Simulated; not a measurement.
**A scaling study of G0W0 on InHO2 (Pnnm)**

Aim: time one G0W0 calculation on InHO2 (Pnnm) in larger cells, without symmetry and on fewer threads.

Method: G0W0 on LDA, plane waves, PAW.

Report form: the programs' logs are mostly left out.

**1. Starting point**

Symmetry: Pnnm, No. 58, orthorhombic system. The conventional cell has a = 4.524 Å, b = 5.281 Å, c = 3.289 Å, α = 90.00°, β = 90.00°, γ = 90.00°. In has 6 O at 2.19 Å nearest. H has 2 O at 1.21 Å nearest. Nearest to O lie 1 H at 1.21 Å and 3 In at 2.19 Å. Farther neighbours and most contacts between anions are not listed.

The cell and positions are those that the Materials Project relaxed with its own functionals (PBE, PBE+U or r2SCAN), kept fixed. The default PAW set here is soft_2. Its files were made with PBE.

**2. 8 atoms (1×1×1 cells), 2×2×4 mesh**

Now the one-shot GW correction: screening in the RPA, then the self-energy of the levels asked for.

input.yaml reads:

```yaml
crystal:
  lattice:
    - [4.52393272, 0.0, 0.0]
    - [0.0, 5.28057867, 0.0]
    - [0.0, 0.0, 3.28850539]
  atoms:
    - { symbol: In, position: [0.5, 0.5, 0.5] }
    - { symbol: In, position: [0.0, 0.0, 0.0] }
    - { symbol: H, position: [0.5, 0.0, 0.5] }
    - { symbol: H, position: [0.0, 0.5, 0.0] }
    - { symbol: O, position: [0.27965593, 0.86936863, 0.5] }
    - { symbol: O, position: [0.72034407, 0.13063137, 0.5] }
    - { symbol: O, position: [0.22034407, 0.36936863, 0.0] }
    - { symbol: O, position: [0.77965593, 0.63063137, 0.0] }
kpoints:
  mp_grid: { grid: [2, 2, 4] }
hamiltonian:
  xc: lda
scf:
  occupations: { method: fixed }
gw:
  n_empty_bands: 82
  ecut_chi: 60.0
  qp_bands: [v1, c1]
  qp_kpoints: band_edges
  screening: { model: contour_deformation }
```

Launch:

```
$ dft run input.yaml --threads 16 --pin off --max-ram 36864MiB --backend cpu --events-out ev --progress --plain --runs-dir out
```

Elapsed: 2.9 s, on 16 threads of Arm Neoverse V2, shared host; peak memory 0.65 GiB.

Numbers from this step:

| Quantity | Value |
| --- | --- |
| bands summed | 108 |
| RPA ε∞ on this mesh (eigenvalues) | 4.800, 5.333, 5.780 |
| plane waves in the screening matrix | 75 |
| q-points in the mesh | 16 |
| G0W0 gap on the mesh | 3.179 eV |
| k of the valence top | 0, 0, 0 |
| k of the conduction bottom | 0, 0, 0 |
| starting gap on the mesh | 1.935 eV |
| Z at the valence top | 0.7474 |
| Z at the conduction bottom | 0.8059 |
| least direct G0W0 gap on the computed points | 3.179 eV |

The gap on the mesh goes from 1.93 eV to 3.18 eV, a correction of +1.24 eV. Between the two edge states, bare exchange in place of the xc potential would open the gap by 9.65 eV, and correlation takes back 8.40 eV.

**3. No symmetry, 2×2×4 mesh**

input.yaml, as its differences from that of step 2:

```diff
@@ -14,2 +14,3 @@
     - { symbol: O, position: [0.77965593, 0.63063137, 0.0] }
+  symmetry: { detect: false }
 kpoints:
```

It took 3.5 s on 16 threads; peak memory 0.93 GiB; 37 s of CPU time.

This step gave:

| Property | Result |
| --- | --- |
| bands summed | 108 |
| RPA ε∞ on this mesh (eigenvalues) | 4.800, 5.333, 5.780 |
| plane waves in the screening matrix | 75 |
| G0W0 gap on the mesh | 3.179 eV |
| k of the valence top | 0, 0, 0 |
| k of the conduction bottom | 0, 0, 0 |
| starting gap on the mesh | 1.935 eV |
| least direct G0W0 gap on the computed points | 3.179 eV |

Against the run with 2×2×4 mesh, 82 empty bands, screening to 60 eV, the gap moves by +0.000 eV.

**4. 1 thread, 2×2×4 mesh**

input.yaml, as its differences from that of step 3:

```diff
@@ -14,3 +14,2 @@
     - { symbol: O, position: [0.77965593, 0.63063137, 0.0] }
-  symmetry: { detect: false }
 kpoints:
```

Launch:

```
$ dft run input.yaml --threads 1 --pin off --max-ram 36864MiB --backend cpu --events-out ev --progress --plain --runs-dir out
```

Wall time 20 s (1 thread); peak memory 0.32 GiB.

(Unchanged from step 3.)

Against the run with 2×2×4 mesh, 82 empty bands, screening to 60 eV, the gap moves by +0.000 eV.

**5. 2 threads, 2×2×4 mesh**

input.yaml is that of step 4.

Launch:

```
$ dft run input.yaml --threads 2 --pin off --max-ram 36864MiB --backend cpu --events-out ev --progress --plain --runs-dir out
```

It took 10 s on 2 threads; peak memory 0.34 GiB; 20 s of CPU time.

(Unchanged from step 3.)

Against the run with 2×2×4 mesh, 82 empty bands, screening to 60 eV, the gap moves by +0.000 eV.

**6. 4 threads, 2×2×4 mesh**

input.yaml is that of step 5.

Launch:

```
$ dft run input.yaml --threads 4 --pin off --max-ram 36864MiB --backend cpu --events-out ev --progress --plain --runs-dir out
```

Elapsed: 6.3 s, on 4 threads; peak memory 0.41 GiB; 22 s of CPU time.

(Unchanged from step 3.)

Against the run with 2×2×4 mesh, 82 empty bands, screening to 60 eV, the gap moves by +0.000 eV.

**7. 8 threads, 2×2×4 mesh**

input.yaml is that of step 6.

Launch:

```
$ dft run input.yaml --threads 8 --pin off --max-ram 36864MiB --backend cpu --events-out ev --progress --plain --runs-dir out
```

It took 3.8 s on 8 threads; peak memory 0.53 GiB.

(Unchanged from step 3.)

Against the run with 2×2×4 mesh, 82 empty bands, screening to 60 eV, the gap moves by +0.000 eV.

**8. 16 atoms (1×1×2 cells), 2×2×2 mesh**

input.yaml reads:

```yaml
crystal:
  lattice:
    - [4.52393272, 0.0, 0.0]
    - [0.0, 5.28057867, 0.0]
    - [0.0, 0.0, 6.57701078]
  atoms:
    - { symbol: In, position: [0.5, 0.5, 0.25] }
    - { symbol: In, position: [0.0, 0.0, 0.0] }
    - { symbol: H, position: [0.5, 0.0, 0.25] }
    - { symbol: H, position: [0.0, 0.5, 0.0] }
    - { symbol: O, position: [0.27965593, 0.86936863, 0.25] }
    - { symbol: O, position: [0.72034407, 0.13063137, 0.25] }
    - { symbol: O, position: [0.22034407, 0.36936863, 0.0] }
    - { symbol: O, position: [0.77965593, 0.63063137, 0.0] }
    - { symbol: In, position: [0.5, 0.5, 0.75] }
    - { symbol: In, position: [0.0, 0.0, 0.5] }
    - { symbol: H, position: [0.5, 0.0, 0.75] }
    - { symbol: H, position: [0.0, 0.5, 0.5] }
    - { symbol: O, position: [0.27965593, 0.86936863, 0.75] }
    - { symbol: O, position: [0.72034407, 0.13063137, 0.75] }
    - { symbol: O, position: [0.22034407, 0.36936863, 0.5] }
    - { symbol: O, position: [0.77965593, 0.63063137, 0.5] }
kpoints:
  mp_grid: { grid: [2, 2, 2] }
hamiltonian:
  xc: lda
scf:
  occupations: { method: fixed }
gw:
  n_empty_bands: 164
  ecut_chi: 60.0
  qp_bands: [v1, c1]
  qp_kpoints: band_edges
  screening: { model: contour_deformation }
```

Launch:

```
$ dft run input.yaml --threads 16 --pin off --max-ram 36864MiB --backend cpu --events-out ev --progress --plain --runs-dir out
```

Run time: 7.2 s. Hardware: 16 threads; peak memory 1.4 GiB.

This step gave:

- bands summed: 216
- RPA ε∞ on this mesh (eigenvalues): 4.800, 5.333, 5.780
- plane waves in the screening matrix: 159
- G0W0 gap on the mesh: 3.179 eV
- k of the valence top: 0, 0, 0
- k of the conduction bottom: 0, 0, 0
- starting gap on the mesh: 1.935 eV
- least direct G0W0 gap on the computed points: 3.179 eV

The gap on the mesh goes from 1.93 eV to 3.18 eV, a correction of +1.24 eV. Between the two edge states, bare exchange in place of the xc potential would open the gap by 9.65 eV, and correlation takes back 8.40 eV.

**9. 32 atoms (2×1×2 cells), 1×2×2 mesh**

input.yaml reads:

```yaml
crystal:
  lattice:
    - [9.04786544, 0.0, 0.0]
    - [0.0, 5.28057867, 0.0]
    - [0.0, 0.0, 6.57701078]
  atoms:
    - { symbol: In, position: [0.25, 0.5, 0.25] }
    - { symbol: In, position: [0.0, 0.0, 0.0] }
    - { symbol: H, position: [0.25, 0.0, 0.25] }
    - { symbol: H, position: [0.0, 0.5, 0.0] }
    - { symbol: O, position: [0.139827965, 0.86936863, 0.25] }
    - { symbol: O, position: [0.360172035, 0.13063137, 0.25] }
    - { symbol: O, position: [0.110172035, 0.36936863, 0.0] }
    - { symbol: O, position: [0.389827965, 0.63063137, 0.0] }
[... 20 atom lines left out ...]
    - { symbol: O, position: [0.639827965, 0.86936863, 0.75] }
    - { symbol: O, position: [0.860172035, 0.13063137, 0.75] }
    - { symbol: O, position: [0.610172035, 0.36936863, 0.5] }
    - { symbol: O, position: [0.889827965, 0.63063137, 0.5] }
kpoints:
  mp_grid: { grid: [1, 2, 2] }
hamiltonian:
  xc: lda
scf:
  occupations: { method: fixed }
gw:
  n_empty_bands: 328
  ecut_chi: 60.0
  qp_bands: [v1, c1]
  qp_kpoints: band_edges
  screening: { model: contour_deformation }
```

It took 18 s on 16 threads; peak memory 2.6 GiB.

Numbers from this step:

```yaml
bands_summed: 432
rpa_eps_infinity_on_this_mesh_eigenvalues: 4.800, 5.333, 5.780
plane_waves_in_the_screening_matrix: 329
g0w0_gap_on_the_mesh: 3.180 eV
k_of_the_valence_top: 0, 0, 0
k_of_the_conduction_bottom: 0, 0, 0
starting_gap_on_the_mesh: 1.935 eV
least_direct_g0w0_gap_on_the_computed_points: 3.180 eV
```

The gap on the mesh goes from 1.93 eV to 3.18 eV, a correction of +1.25 eV. Between the two edge states, bare exchange in place of the xc potential would open the gap by 9.65 eV, and correlation takes back 8.40 eV.

**10. 64 atoms (2×2×2 cells), 1×1×2 mesh**

input.yaml reads:

```yaml
crystal:
  lattice:
    - [9.04786544, 0.0, 0.0]
    - [0.0, 10.56115734, 0.0]
    - [0.0, 0.0, 6.57701078]
  atoms:
    - { symbol: In, position: [0.25, 0.25, 0.25] }
    - { symbol: In, position: [0.0, 0.0, 0.0] }
    - { symbol: H, position: [0.25, 0.0, 0.25] }
    - { symbol: H, position: [0.0, 0.25, 0.0] }
    - { symbol: O, position: [0.139827965, 0.434684315, 0.25] }
    - { symbol: O, position: [0.360172035, 0.065315685, 0.25] }
    - { symbol: O, position: [0.110172035, 0.184684315, 0.0] }
    - { symbol: O, position: [0.389827965, 0.315315685, 0.0] }
[... 52 atom lines left out ...]
    - { symbol: O, position: [0.639827965, 0.934684315, 0.75] }
    - { symbol: O, position: [0.860172035, 0.565315685, 0.75] }
    - { symbol: O, position: [0.610172035, 0.684684315, 0.5] }
    - { symbol: O, position: [0.889827965, 0.815315685, 0.5] }
kpoints:
  mp_grid: { grid: [1, 1, 2] }
hamiltonian:
  xc: lda
scf:
  occupations: { method: fixed }
gw:
  n_empty_bands: 656
  ecut_chi: 60.0
  qp_bands: [v1, c1]
  qp_kpoints: band_edges
  screening: { model: contour_deformation }
```

It took 59 s on 16 threads; peak memory 5.4 GiB.

Numbers from this step:

```
bands summed                                 : 864
RPA ε∞ on this mesh (eigenvalues)            : 4.800, 5.333, 5.780
plane waves in the screening matrix          : 655
G0W0 gap on the mesh                         : 3.180 eV
k of the valence top                         : 0, 0, 0
k of the conduction bottom                   : 0, 0, 0
starting gap on the mesh                     : 1.935 eV
least direct G0W0 gap on the computed points : 3.180 eV
```

The gap on the mesh goes from 1.93 eV to 3.18 eV, a correction of +1.24 eV. Between the two edge states, bare exchange in place of the xc potential would open the gap by 9.65 eV, and correlation takes back 8.40 eV.

**11. 128 atoms (2×2×4 cells), 1×1×1 mesh**

input.yaml reads:

```yaml
crystal:
  lattice:
    - [9.04786544, 0.0, 0.0]
    - [0.0, 10.56115734, 0.0]
    - [0.0, 0.0, 13.15402156]
  atoms:
    - { symbol: In, position: [0.25, 0.25, 0.125] }
    - { symbol: In, position: [0.0, 0.0, 0.0] }
    - { symbol: H, position: [0.25, 0.0, 0.125] }
    - { symbol: H, position: [0.0, 0.25, 0.0] }
    - { symbol: O, position: [0.139827965, 0.434684315, 0.125] }
    - { symbol: O, position: [0.360172035, 0.065315685, 0.125] }
    - { symbol: O, position: [0.110172035, 0.184684315, 0.0] }
    - { symbol: O, position: [0.389827965, 0.315315685, 0.0] }
    - { symbol: In, position: [0.25, 0.25, 0.375] }
    - { symbol: In, position: [0.0, 0.0, 0.25] }
    - { symbol: H, position: [0.25, 0.0, 0.375] }
    - { symbol: H, position: [0.0, 0.25, 0.25] }
    - { symbol: O, position: [0.139827965, 0.434684315, 0.375] }
    - { symbol: O, position: [0.360172035, 0.065315685, 0.375] }
    - { symbol: O, position: [0.110172035, 0.184684315, 0.25] }
    - { symbol: O, position: [0.389827965, 0.315315685, 0.25] }
    - { symbol: In, position: [0.25, 0.25, 0.625] }
    - { symbol: In, position: [0.0, 0.0, 0.5] }
    - { symbol: H, position: [0.25, 0.0, 0.625] }
    - { symbol: H, position: [0.0, 0.25, 0.5] }
    - { symbol: O, position: [0.139827965, 0.434684315, 0.625] }
    - { symbol: O, position: [0.360172035, 0.065315685, 0.625] }
    - { symbol: O, position: [0.110172035, 0.184684315, 0.5] }
    - { symbol: O, position: [0.389827965, 0.315315685, 0.5] }
    - { symbol: In, position: [0.25, 0.25, 0.875] }
    - { symbol: In, position: [0.0, 0.0, 0.75] }
    - { symbol: H, position: [0.25, 0.0, 0.875] }
    - { symbol: H, position: [0.0, 0.25, 0.75] }
    - { symbol: O, position: [0.139827965, 0.434684315, 0.875] }
    - { symbol: O, position: [0.360172035, 0.065315685, 0.875] }
[... 92 atom lines left out ...]
    - { symbol: H, position: [0.75, 0.5, 0.875] }
    - { symbol: H, position: [0.5, 0.75, 0.75] }
    - { symbol: O, position: [0.639827965, 0.934684315, 0.875] }
    - { symbol: O, position: [0.860172035, 0.565315685, 0.875] }
    - { symbol: O, position: [0.610172035, 0.684684315, 0.75] }
    - { symbol: O, position: [0.889827965, 0.815315685, 0.75] }
kpoints:
  mp_grid: { grid: [1, 1, 1] }
hamiltonian:
  xc: lda
scf:
  occupations: { method: fixed }
gw:
  n_empty_bands: 1312
  ecut_chi: 60.0
  qp_bands: [v1, c1]
  qp_kpoints: band_edges
  screening: { model: contour_deformation }
```

Wall time 2.9 min (16 threads); peak memory 12 GiB.

This step gave:

```
bands summed                                 : 1728
RPA ε∞ on this mesh (eigenvalues)            : 4.800, 5.333, 5.780
plane waves in the screening matrix          : 1339
G0W0 gap on the mesh                         : 3.178 eV
k of the valence top                         : 0, 0, 0
k of the conduction bottom                   : 0, 0, 0
starting gap on the mesh                     : 1.935 eV
least direct G0W0 gap on the computed points : 3.178 eV
```

The gap on the mesh goes from 1.93 eV to 3.18 eV, a correction of +1.24 eV. Between the two edge states, bare exchange in place of the xc potential would open the gap by 9.65 eV, and correlation takes back 8.41 eV.

**12. The runs together**

A supercell on the folded mesh samples the same points as the primitive cell, so the gap should stay. Times are wall times on shared hardware, named with each run.

| run | mesh | irreducible k | bands | screening plane waves | threads | gap (eV) | time | CPU time | host memory (GiB) |
| --- | --- | --- | --- | --- | --- | --- | --- | --- | --- |
| 8 atoms (1×1×1 cells) | 2×2×4 | 12 | 108 | 75 | 16 | 3.179 | 2.9 s | 30 s | 0.65 |
| no symmetry | 2×2×4 | 12 | 108 | 75 | 16 | 3.179 | 3.5 s | 37 s | 0.93 |
| 1 thread | 2×2×4 | 12 | 108 | 75 | 1 | 3.179 | 20 s | 20 s | 0.32 |
| 2 threads | 2×2×4 | 12 | 108 | 75 | 2 | 3.179 | 10 s | 20 s | 0.34 |
| 4 threads | 2×2×4 | 12 | 108 | 75 | 4 | 3.179 | 6.3 s | 22 s | 0.41 |
| 8 threads | 2×2×4 | 12 | 108 | 75 | 8 | 3.179 | 3.8 s | 24 s | 0.53 |
| 16 atoms (1×1×2 cells) | 2×2×2 | 8 | 216 | 159 | 16 | 3.179 | 7.2 s | 96 s | 1.4 |
| 32 atoms (2×1×2 cells) | 1×2×2 | 4 | 432 | 329 | 16 | 3.180 | 18 s | 4 min | 2.6 |
| 64 atoms (2×2×2 cells) | 1×1×2 | 2 | 864 | 655 | 16 | 3.180 | 59 s | 12 min | 5.4 |
| 128 atoms (2×2×4 cells) | 1×1×1 | 1 | 1728 | 1339 | 16 | 3.178 | 2.9 min | 45 min | 12 |

**13. Outcome**

```json
{"8 atoms (1×1×1 cells)": "2.9 s, gap 3.18 eV", "no symmetry": "3.5 s, gap 3.18 eV", "1 thread": "20 s, gap 3.18 eV", "2 threads": "10 s, gap 3.18 eV", "4 threads": "6.3 s, gap 3.18 eV", "8 threads": "3.8 s, gap 3.18 eV", "16 atoms (1×1×2 cells)": "7.2 s, gap 3.18 eV", "32 atoms (2×1×2 cells)": "18 s, gap 3.18 eV", "64 atoms (2×2×2 cells)": "59 s, gap 3.18 eV", "128 atoms (2×2×4 cells)": "2.9 min, gap 3.18 eV"}
```

In words: From 8 to 128 atoms the gap stays within 0.001 eV, while the time grows 60-fold. Over the last step it grows as about the power 1.6 of the size; fewer k points offset part of the fourth-power cost of the screening. Without symmetry the mesh holds 12 points in place of 12, the time changes by less than twofold and the gap changes by +0.000 eV. Going from 1 to 16 threads speeds the run 6.9-fold, an efficiency of about 43 %. The host was shared, so single times are good to a factor of about two.

[Paths, hosts, dates, memory and timing lines, banners, echoed tables and standing remarks are left out of the program output.]

[Logs are printed without paths, hosts, clocks, repeated set-up lines and the standing remarks that a program may print on its own settings, such as how far it seeks lower states.]

[Runs of the session that timed out or met a known fault of the program may be left out.]

[Cells called generated may have been cut or substituted from an entry of the Crystallography Open Database or the Materials Project.]

[Hosts, paths, dates, database ids (printed as entryN), source tags and the programs' standing remarks are cut or masked in the printed files.]
